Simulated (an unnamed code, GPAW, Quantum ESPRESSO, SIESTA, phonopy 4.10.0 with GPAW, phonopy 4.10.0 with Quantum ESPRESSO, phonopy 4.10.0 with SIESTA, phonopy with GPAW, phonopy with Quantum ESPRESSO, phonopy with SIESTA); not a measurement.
# SnO (Romarchite): modes at Γ in several programs

Aim: the zone-centre modes of SnO (Romarchite) from the forces on displaced atoms, in more than one program.

Method: DFT LDA, plane waves, GBRV ultrasoft pseudopotentials (first level), in Quantum ESPRESSO 7.5.

### 1. Set-up

The structure is tetragonal, space group P4/nmm (No. 129). The conventional cell has a = 3.799 Å, b = 3.799 Å, c = 4.841 Å, α = 90.00°, β = 90.00°, γ = 90.00°. Nearest to Sn lie 4 O at 2.22 Å. Nearest to O lie 4 Sn at 2.22 Å. Farther neighbours and most contacts between anions are not listed.

### 2. A first look

A cheap run with smearing and empty bands tells whether the crystal has a gap, which sets the smearing width and the k meshes later on.

This step: DFT LDA, scalar-relativistic, plane waves, PAW; PAW set soft_1 (unnamed code).

input.yaml reads:

```yaml
crystal:
  lattice:
    - [3.7986, 0.0, 0.0]
    - [0.0, 3.7986, 0.0]
    - [0.0, 0.0, 4.8408]
  atoms:
    - { symbol: Sn, position: [0.5, 0.0, 0.2369] }
    - { symbol: Sn, position: [0.0, 0.5, 0.7631] }
    - { symbol: O, position: [0.0, 0.0, 0.0] }
    - { symbol: O, position: [0.5, 0.5, 0.0] }
kpoints:
  mp_grid: { grid: [6, 6, 4] }
hamiltonian:
  xc: lda
  pseudopotentials: { kind: paw, paw: { folder: soft_1 }, xc_functional: pbe }
scf:
  occupations: { method: gaussian, width: 0.1 }
output:
  forces: true
  stress: true
  eigenvalues: true
```

Launch:

```sh
dft run input.yaml --threads 4 --pin off --max-ram 9216MiB --backend cpu --events-out ev --progress --plain --runs-dir out
```

Planned after this: the level's own cell, Quantum ESPRESSO LDA; displaced cells, Quantum ESPRESSO LDA (own cell); force constants by phonopy, Quantum ESPRESSO LDA (own cell); atoms to rest in the given cell, GPAW LDA; forces on displaced atoms, GPAW LDA; from forces to phonons, GPAW LDA; side by side: Quantum ESPRESSO LDA GBRV ultrasoft 45 (own cell) and GPAW LDA 650; relaxing the atoms, SIESTA LDA DZP; displaced cells, SIESTA LDA DZP; force constants by phonopy, SIESTA LDA DZP; the two compared: Quantum ESPRESSO LDA GBRV ultrasoft 45 (own cell) and SIESTA LDA DZP; the ladder. Settings of the main run: X LDA, P GBRV ultrasoft, cutoff 45 Ry, smearing width 0.00735 Ry, 8×8×6 k-mesh, own relaxed cell on, 1×1×1 supercell, displacement 0.02 Å, n displaced cells 4.

**Question.** What will these runs give for the highest and lowest optical mode, Quantum ESPRESSO LDA GBRV ultrasoft 45 (own cell)?

With Quantum ESPRESSO LDA the optical modes of SnO (Romarchite) at the zone centre run from 119 to 476 cm⁻¹, so it is stable at Γ. Without the LO-TO term the highest polar mode is the transverse one. In the first level's cell, GPAW LDA 650 misses Quantum ESPRESSO LDA GBRV ultrasoft 45 by 1.3 %, and SIESTA LDA DZP, the farthest, misses it by 2.8 % of its highest frequency (root mean square). GPAW LDA 650 and SIESTA LDA DZP stand 4.2 % apart by the same measure.

| Item | Value |
| --- | --- |
| highest and lowest optical mode, Quantum ESPRESSO LDA GBRV ultrasoft 45 (own cell) | 476 and 119 cm⁻¹ |
| highest and lowest optical mode, GPAW LDA 650 | 469 and 117 cm⁻¹ |
| highest and lowest optical mode, SIESTA LDA DZP | 484 and 120 cm⁻¹ |
| highest optical zone-centre mode (no LO-TO term) (first level) | 475.5 cm⁻¹ |

Where modes are paired by rank, a crossing of modes can hide larger changes than these shares show. No row of the table has an imaginary mode at the zone centre; other wavevectors were not solved. No LO-TO term was added to the displaced-cell results, so polar modes near Γ lack their splitting. These are harmonic frequencies at zero temperature: anharmonic shifts and linewidths and thermal expansion are left out. The unnamed code's run uses PAW files made for PBE under another functional. The electrons are smeared by 0.1 eV in the forces, which acts like an electron temperature; in a metal or semimetal, modes can move by several per cent with it and with the k mesh.

Measured cost of this study's runs, whether or not they are used above (LDA, SnO, 4 atoms), on shared hosts:

| program | run | k-mesh | cutoff | basis | supercell | hardware | wall time |
| --- | --- | --- | --- | --- | --- | --- | --- |
| unnamed code | SCF | 6×6×4 | 420 eV | – | – | 4 threads of Arm Neoverse V2 | 4 s |

[Host names and launcher messages were left out of these logs when they were recorded.]

[Logs are printed without paths, hosts, clocks, repeated set-up lines and the standing remarks that a program may print on its own settings, such as how far it seeks lower states.]

[Hosts, paths, dates, database ids (printed as entryN), source tags and the programs' standing remarks are cut or masked in the printed files.]
